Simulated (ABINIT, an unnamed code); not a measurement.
# Cs (Im-3m): electron-phonon coupling, part 2 of 6

Aim: phonons of metallic Cs (Im-3m) and how strongly they couple to the electrons.

ABINIT 10.8.3; DFT PBE, scalar-relativistic, plane waves, PseudoDojo norm-conserving pseudopotentials.

So far. Step 3 (Relaxation): The volume changes by +4.8 % in this run and stands +4.8 % from the first cell. The relaxed cell has a = 6.163 Å (conventional setting).

## 5. Linear response at Γ

At q = 0 one unit cell holds all displacements. The response is solved for single atoms along the cell's directions, and symmetry skips those that follow from others. The crystal is treated as a metal, which screens a static field, so no field response is asked.

dfpt_gamma.abi reads:

```

# common to the responses
getwfk_filepath "gso_WFK"
kptopt 2
nqpt 1
qpt 0.0 0.0 0.0
asr 0
chneut 0

# displacements
rfphon 1
rfatpol 1 1
rfdir 1 1 1
tolvrs 1.0d-10
prtwf 0
prtpot 1

# basis, mesh and filling
ecut 19.0
ngkpt 8 8 8
nshiftk 1
shiftk 0.0 0.0 0.0
istwfk *1
occopt 7
tsmear 0.01
nband 10
nstep 100
diemac 1000000.0
prtebands 0
prtgsr 0

# cell and atoms
acell 3*1.0 Angstrom
rprim 
    -3.081617079 3.081617079 3.081617079
    3.081617079 -3.081617079 3.081617079
    3.081617079 3.081617079 -3.081617079
ntypat 1
znucl 55
natom 1
typat 1
xred 
    0.0 0.0 0.0
pp_dirpath "./pseudo"
pseudos "Cs.upf"
```

Launch:

```
OMP_NUM_THREADS=1 mpirun -n 4 abinit dfpt_gamma.abi > dfpt_gamma.log
```

Numbers of over 12 decimals in the logs are rounded to 6 here.

dfpt_gamma.abo, the main output file:

```text
[banners, grids, parts of the stress and lines that vanish by symmetry left out]
- input  file    -> dfpt_gamma.abi
- output file    -> dfpt_gamma.abo
- root for input  files -> dfpt_gammai
- root for output files -> dfpt_gammao

 Symmetries : space group Im -3 m (#229); Bravais cI (body-center cubic)
================================================================================
 Values of the parameters that define the memory need of the present run (RF).
     intxc =       0      iscf =       7    lmnmax =       8     lnmax =       8
     mgfft =      40  mpssoang =       4    mqgrid =    3001     natom =       1
  nloc_mem =       1    nspden =       1   nspinor =       1    nsppol =       1
      nsym =      48    n1xccc =    2501    ntypat =       1    occopt =       7
   xclevel =       2
-    mband =          10        mffmem =           1         mkmem =          65
-   mkqmem =          65        mk1mem =          65           mpw =        3156
      nfft =       64000          nkpt =         260
- my_mband =          10
================================================================================
================================================================================

--------------------------------------------------------------------------------
------------- Echo of variables that govern the present computation ------------
--------------------------------------------------------------------------------
-
- outvars: echo of selected default values
-   iomode0 =  0 , fftalg0 =312 , wfoptalg0 =  0
-
- outvars: echo of global parameters not present in the input file
-  max_nthreads =    1
-
 -outvars: echo values of preprocessed input variables --------
            acell      1.8897261259E+00  1.8897261259E+00  1.8897261259E+00 Bohr
              amu      1.32905430E+02
              asr           0
           chneut           0
             ecut      1.90000000E+01 Hartree
-          fftalg         312
           istwfk        1    0    0    0    1    0    0    0    0    0
                         0    0    0    0    0    0    0    0    0    0
                         0    0    0    0    0    0    0    0    0    1
                         0    0    0    1    0    0    0    0    0    0
                         0    0    0    0    0    0    0    0    0    0
                       outvar_i_n : Printing only first  50 k-points.
              ixc     -101130
              kpt      0.00000000E+00  0.00000000E+00  0.00000000E+00
                       1.25000000E-01  0.00000000E+00  0.00000000E+00
                       2.50000000E-01  0.00000000E+00  0.00000000E+00
                       3.75000000E-01  0.00000000E+00  0.00000000E+00
                       [...]
                       outvar_i_n : Printing only first  50 k-points.
           kptopt           2
         kptrlatt        8    0    0      0    8    0      0    0    8
          kptrlen      8.06915679E+01
P           mkmem          65
P          mkqmem          65
P          mk1mem          65
            natom           1
            nband          10
           nbdbuf           2
            ngfft          40      40      40
             nkpt         260
             nqpt           1
            nstep         100
             nsym          48
           ntypat           1
              occ      2.000000  2.000000  2.000000  2.000000  1.000000  0.000000
                       0.000000  0.000000  0.000000  0.000000
                       2.000000  2.000000  2.000000  2.000000  1.000000  0.000000
                       0.000000  0.000000  0.000000  0.000000
                       [...]
                       prtocc : prtvol=0, do not print more k-points.
           occopt           7
        optdriver           1
        prtebands           0
           prtgsr           0
           prtpot           1
            prtwf           0
           rfphon           1
            rprim     -3.0816170790E+00  3.0816170790E+00  3.0816170790E+00
                       3.0816170790E+00 -3.0816170790E+00  3.0816170790E+00
                       3.0816170790E+00  3.0816170790E+00 -3.0816170790E+00
          spgroup         229
           symrel      1  0  0   0  1  0   0  0  1      -1  0  0   0 -1  0   0  0 -1
                      -1 -1 -1   0  0  1   0  1  0       1  1  1   0  0 -1   0 -1  0
                       0  1  0   1  0  0  -1 -1 -1       0 -1  0  -1  0  0   1  1  1
                       0  0  1  -1 -1 -1   1  0  0       0  0 -1   1  1  1  -1  0  0
                       [...]
           tolvrs      1.00000000E-10
            typat      1
              wtk        0.00195    0.00391    0.00391    0.00391    0.00195    0.00391
                         0.00391    0.00391    0.00391    0.00391    0.00391    0.00391
                         0.00391    0.00391    0.00391    0.00391    0.00391    0.00391
                         0.00391    0.00391    0.00391    0.00391    0.00391    0.00391
                       [...]
                       outvars : Printing only first  50 k-points.
            znucl       55.00000

================================================================================

 chkinp: Checking input parameters for consistency.

================================================================================
== DATASET  1 ==================================================================
-   mpi_nproc: 4, omp_nthreads: 1 (-1 if OMP is not activated)

--- !DatasetInfo
iteration_state: {dtset: 1, }
dimensions: {natom: 1, nkpt: 260, mband: 10, nsppol: 1, nspinor: 1, nspden: 1, mpw: 3156, }
cutoff_energies: {ecut:  19.0, pawecutdg:  -1.0, }
electrons: {nelect:   9.00000000E+00, charge:   0.00000000E+00, occopt:   7.00000000E+00, tsmear:   1.00000000E-02, }
meta: {optdriver: 1, rfphon: 1, }
...

 mkfilename: getwfk from: gso_WFK

 Real(R)+Recip(G) space primitive vectors, cartesian coordinates (Bohr,Bohr^-1):
 R(1)= -5.8234123  5.8234123  5.8234123  G(1)=  0.0000000  0.0858603  0.0858603
 R(2)=  5.8234123 -5.8234123  5.8234123  G(2)=  0.0858603  0.0000000  0.0858603
 R(3)=  5.8234123  5.8234123 -5.8234123  G(3)=  0.0858603  0.0858603  0.0000000
 Unit cell volume ucvol=  7.8993728E+02 bohr^3
 Angles (23,13,12)=  1.09471221E+02  1.09471221E+02  1.09471221E+02 degrees
 setup1 : take into account q-point for computing boxcut.

 getcut: wavevector=  0.0000  0.0000  0.0000  ngfft=  40  40  40
         ecut(hartree)=     19.000   => boxcut(ratio)=   2.02233

--- Pseudopotential description ------------------------------------------------
- pspini: atom type   1  psp file is ./pseudo/Cs.upf

   2.05349721E+02                                ecore*ucvol(ha*bohr**3)
--------------------------------------------------------------------------------

 ==>  initialize data related to q vector <==

 The list of irreducible perturbations for this q vector is:
    1)    idir= 1    ipert=   1

================================================================================

 The perturbation idir=   2  ipert=   1 is
 symmetric of a previously calculated perturbation.
 So, its SCF calculation is not needed.

 The perturbation idir=   3  ipert=   1 is
 symmetric of a previously calculated perturbation.
 So, its SCF calculation is not needed.

--------------------------------------------------------------------------------
 Perturbation wavevector (in red.coord.)   0.000000  0.000000  0.000000
 Perturbation : displacement of atom   1   along direction   1
 Found     6 symmetries that leave the perturbation invariant.
 symkpt : the number of k-points, thanks to the symmetries,
 is reduced to    65 .

--------------------------------------------------------------------------------

--------------------------------------------------------------------------------

 dfpt_looppert : total number of electrons, from k and k+q
  fully or partially occupied states are    9.000000E+00 and    9.000000E+00.
 Initialisation of the first-order wave-functions :
  ireadwf=   0

--- !BeginCycle
iteration_state: {dtset: 1, }
solver: {iscf: 7, nstep: 100, nline: 4, wfoptalg: 0, }
tolerances: {tolvrs: 1.00E-10, }
...

     iter   2DEtotal(Ha)        deltaE(Ha) residm    vres2
-ETOT  1  0.574319     -9.856E+02 4.597E+00 3.291E+01
 ETOT  2  1.99712915514283E-03 -5.723E-01 3.147E-02 1.124E+01
 ETOT  3 -1.38107923180542E-03 -3.378E-03 4.733E-04 1.376E+00
 ETOT  4 -1.63201969439797E-03 -2.509E-04 2.361E-05 3.046E-01
 ETOT  5 -1.67113217889892E-03 -3.911E-05 2.501E-06 2.772E-02
 ETOT  6 -1.67665042613407E-03 -5.518E-06 2.276E-07 4.670E-04
 ETOT  7 -1.67674843942223E-03 -9.801E-08 9.609E-09 2.451E-05
 ETOT  8 -1.67675148736635E-03 -3.048E-09 1.509E-10 1.110E-06
 ETOT  9 -1.67675181842242E-03 -3.312E-10 1.308E-11 1.422E-08
 ETOT 10 -1.67675180637161E-03  1.205E-11 5.277E-13 3.511E-10
 ETOT 11 -1.67675184729887E-03 -4.093E-11 2.843E-14 5.028E-12

 At SCF step   11       vres2   =  5.03E-12 < tolvrs=  1.00E-10 =>converged.
================================================================================

 ----iterations are completed or convergence reached----

 Mean square residual over all n,k,spin=   14.923E-16; max=  28.432E-15

 Thirteen components of 2nd-order total energy (hartree) are
 1,2,3: 0th-order hamiltonian combined with 1st-order wavefunctions
     kin0=   6.71996204E+02 eigvalue=   1.28888581E+02  local=  -5.53026418E+02
 4,5,6: 1st-order hamiltonian combined with 1st and 0th-order wfs
 loc psp =  -7.97078517E+02  Hartree=   2.90559169E+02     xc=  -9.00678982E+01
 note that "loc psp" includes a xc core correction that could be resolved
 7,8,9: eventually, occupation + non-local contributions
    edocc=   8.94291297E+01     enl0=   4.48399820E+02   enl1=  -1.17527866E+03
 1-9 gives the relaxation energy (to be shifted if some occ is /=2.0)
   erelax=  -9.86178589E+02
 10,11,12 Non-relaxation  contributions : frozen-wavefunctions and Ewald
 fr.local=   3.97651461E+02 fr.nonlo=   5.87638679E+02  Ewald=   0.00000000E+00
 13,14 Frozen wf xc core corrections (1) and (2)
 frxc 1  =  -1.18522458E+02  frxc 2 =   1.19409231E+02
 Resulting in :
 2DEtotal=   -0.1676751848E-02 Ha. Also 2DEtotal=   -0.456267421617E-01 eV
    (2DErelax=   -9.8617858869E+02 Ha. 2DEnonrelax=    9.8617691194E+02 Ha)
    (  non-var. 2DEtotal :   -1.6767194841E-03 Ha)

================================================================================

 ---- first-order wavefunction calculations are completed ----

 ==> Compute Derivative Database <==

  2nd-order matrix (non-cartesian coordinates, masses not included,
   asr not included )
     j1       j2             matrix element
  dir pert dir pert     real part     imaginary part

   1    1   1    1        -0.0016767210         0.0000000000
   1    1   2    1         0.0005589070         0.0000000000
   1    1   3    1         0.0005589070         0.0000000000
   1    1   2    3         0.0000000000         0.0000000000
   1    1   3    3         0.0000000000         0.0000000000

   2    1   1    1         0.0005589070         0.0000000000
   2    1   2    1        -0.0016767210         0.0000000000
   2    1   3    1         0.0005589070         0.0000000000
   2    1   1    3         0.0000000000         0.0000000000
   2    1   3    3         0.0000000000         0.0000000000

   3    1   1    1         0.0005589070         0.0000000000
   3    1   2    1         0.0005589070         0.0000000000
   3    1   3    1        -0.0016767210         0.0000000000
   3    1   1    3         0.0000000000         0.0000000000
   3    1   2    3         0.0000000000         0.0000000000

   1    3   2    1         0.0000000000         0.0000000000
   1    3   3    1         0.0000000000         0.0000000000

   2    3   1    1         0.0000000000         0.0000000000
   2    3   3    1         0.0000000000         0.0000000000

   3    3   1    1         0.0000000000         0.0000000000
   3    3   2    1         0.0000000000         0.0000000000

  Dynamical matrix, in cartesian coordinates,
   if specified in the inputs, asr has been imposed
     j1       j2             matrix element
  dir pert dir pert     real part    imaginary part

   1    1   1    1        -0.0000164810         0.0000000000
   1    1   2    1         0.0000000000         0.0000000000
   1    1   3    1         0.0000000000         0.0000000000

   2    1   1    1         0.0000000000         0.0000000000
   2    1   2    1        -0.0000164810         0.0000000000
   2    1   3    1         0.0000000000         0.0000000000

   3    1   1    1         0.0000000000         0.0000000000
   3    1   2    1         0.0000000000         0.0000000000
   3    1   3    1        -0.0000164810         0.0000000000

  Phonon wavevector (reduced coordinates) :  0.00000  0.00000  0.00000
 Phonon energies in Hartree :
  -8.247851E-06 -8.247851E-06 -8.247851E-06
 Phonon frequencies in cm-1    :
- -1.810194E+00 -1.810194E+00 -1.810194E+00

== END DATASET(S) ==============================================================
================================================================================

 -outvars: echo values of variables after computation
            acell      1.8897261259E+00  1.8897261259E+00  1.8897261259E+00 Bohr
           etotal     -1.6767518473E-03
            fcart      0.0000000000E+00  0.0000000000E+00  0.0000000000E+00
           strten      0.0000000000E+00  0.0000000000E+00  0.0000000000E+00
================================================================================
```

Hardware: 4 MPI ranks of Arm Neoverse V2, shared host.

With one atom there are acoustic modes alone, which should vanish; they come out at 1.81 cm⁻¹ in size, the error that the sum rule removes later.

## 6. Phonons on a q mesh

Linear response treats each wavevector of the 4×4×4 mesh in the unit cell; the first-order potentials are kept for the electron-phonon matrix elements.

dfpt_q.abi reads:

```
ndtset 7

# wavevectors
qpt1 0.25 0.0 0.0
qpt2 0.5 0.0 0.0
qpt3 0.25 0.25 0.0
qpt4 0.25 0.25 0.25
qpt5 -0.25 0.25 0.25
qpt6 0.5 0.5 0.25
qpt7 0.5 0.5 0.5

# displacements
getwfk_filepath "gso_WFK"
getwfq_filepath "gso_WFK"
kptopt 3
nqpt 1
rfphon 1
rfatpol 1 1
rfdir 1 1 1
tolvrs 1.0d-10
prtwf 0
prtpot 1

# basis, mesh and filling
ecut 19.0
ngkpt 8 8 8
nshiftk 1
shiftk 0.0 0.0 0.0
istwfk *1
occopt 7
tsmear 0.01
nband 10
nstep 100
diemac 1000000.0
prtebands 0
prtgsr 0

# cell and atoms
acell 3*1.0 Angstrom
rprim 
    -3.081617079 3.081617079 3.081617079
    3.081617079 -3.081617079 3.081617079
    3.081617079 3.081617079 -3.081617079
ntypat 1
znucl 55
natom 1
typat 1
xred 
    0.0 0.0 0.0
pp_dirpath "./pseudo"
pseudos "Cs.upf"
```

Launch:

```
OMP_NUM_THREADS=1 mpirun -n 4 abinit dfpt_q.abi > dfpt_q.log
```

dfpt_q.abo, the main output file:

```text
[banners, grids, parts of the stress and lines that vanish by symmetry left out]
- input  file    -> dfpt_q.abi
- output file    -> dfpt_q.abo
- root for input  files -> dfpt_qi
[...]
DATASET    1 : space group Im -3 m (#229); Bravais cI (body-center cubic)
[...]
nfft =       64000          nkpt =         512
[...]
DATASET    2 : space group Im -3 m (#229); Bravais cI (body-center cubic)
[...]
nfft =       64000          nkpt =         512
[...]
DATASET    3 : space group Im -3 m (#229); Bravais cI (body-center cubic)
[...]
nfft =       64000          nkpt =         512
[...]
DATASET    4 : space group Im -3 m (#229); Bravais cI (body-center cubic)
[...]
nfft =       64000          nkpt =         512
[...]
DATASET    5 : space group Im -3 m (#229); Bravais cI (body-center cubic)
[...]
nfft =       64000          nkpt =         512
[...]
DATASET    6 : space group Im -3 m (#229); Bravais cI (body-center cubic)
[...]
nfft =       64000          nkpt =         512
[...]
DATASET    7 : space group Im -3 m (#229); Bravais cI (body-center cubic)
[...]
nfft =       64000          nkpt =         512
[...]
== DATASET  1 ==================================================================
[...]
cutoff_energies: {ecut:  19.0, pawecutdg:  -1.0, }
[...]
Perturbation : displacement of atom   1   along direction   1
[...]
-ETOT  1   1.544344     -1.069E+03 4.603E+00 2.165E+04
 ETOT  2  0.433128     -1.111E+00 3.439E-02 5.384E+03
 ETOT  3  0.284972     -1.482E-01 7.978E-04 1.331E+03
 ETOT  4  0.239499     -4.547E-02 6.535E-05 7.723E+01
 ETOT  5  0.236435     -3.064E-03 5.357E-06 5.242E-01
[...]
At SCF step   15       vres2   =  6.60E-11 < tolvrs=  1.00E-10 =>converged.
[...]
Perturbation : displacement of atom   1   along direction   2
[...]
-ETOT  1  0.611398     -9.889E+02 4.597E+00 3.113E+01
[...]
At SCF step   14       vres2   =  1.14E-11 < tolvrs=  1.00E-10 =>converged.
[...]
Phonon wavevector (reduced coordinates) :  0.25000  0.00000  0.00000
 Phonon energies in Hartree :
[...]
Phonon frequencies in cm-1    :
-  5.025377E+00  1.520997E+01  2.403020E+01
[...]
== DATASET  2 ==================================================================
[...]
cutoff_energies: {ecut:  19.0, pawecutdg:  -1.0, }
[...]
- 55.00000   9.00000  171031                  znucl, zion, pspdat
[...]
Perturbation : displacement of atom   1   along direction   1
[...]
-ETOT  1   1.123845     -1.029E+03 4.600E+00 2.195E+01
[...]
ETOT 11  0.543446     -5.912E-12 6.478E-14 1.497E-10
 ETOT 12  0.543446     -1.387E-11 3.161E-15 1.243E-11
 At SCF step   12       vres2   =  1.24E-11 < tolvrs=  1.00E-10 =>converged.
[...]
Phonon wavevector (reduced coordinates) :  0.50000  0.50000  0.50000
 Phonon energies in Hartree :
[...]
Phonon frequencies in cm-1    :
-  3.258913E+01  3.258913E+01  3.258913E+01
[...]
fcart7     0.0000000000E+00  0.0000000000E+00  0.0000000000E+00
       
================================================================================
```

Read from the output:

- lowest mode on the q mesh (acoustic ones at the zone centre apart): 5.03 cm⁻¹

Frequencies (cm⁻¹) before the sum rule at the irreducible wavevectors but Γ, which is solved apart; negative means imaginary. Frequencies by wavevector:

| q (fractions) | star | mode 1 | mode 2 | mode 3 |
| --- | --- | --- | --- | --- |
| 0.25 0 0 | 12 | 5.03 | 15.21 | 24.03 |
| 0.5 0 0 | 6 | 6.96 | 21.65 | 34.94 |
| 0.25 0.25 0 | 24 | 13.27 | 24.17 | 31.84 |
| 0.25 0.25 0.25 | 2 | 25.96 | 25.96 | 25.96 |
| -0.25 0.25 0.25 | 6 | 22.18 | 22.18 | 24.14 |
| 0.5 0.5 0.25 | 12 | 22.54 | 27.57 | 33.58 |
| 0.5 0.5 0.5 | 1 | 32.59 | 32.59 | 32.59 |

(Continued in part 3 of 6.)

[Host names and launcher messages were left out of these logs when they were recorded.]

[Logs are printed without paths, hosts, clocks, repeated set-up lines and the standing remarks that a program may print on its own settings, such as how far it seeks lower states.]

[Hosts, paths, dates, database ids (printed as entryN), source tags and the programs' standing remarks are cut or masked in the printed files.]
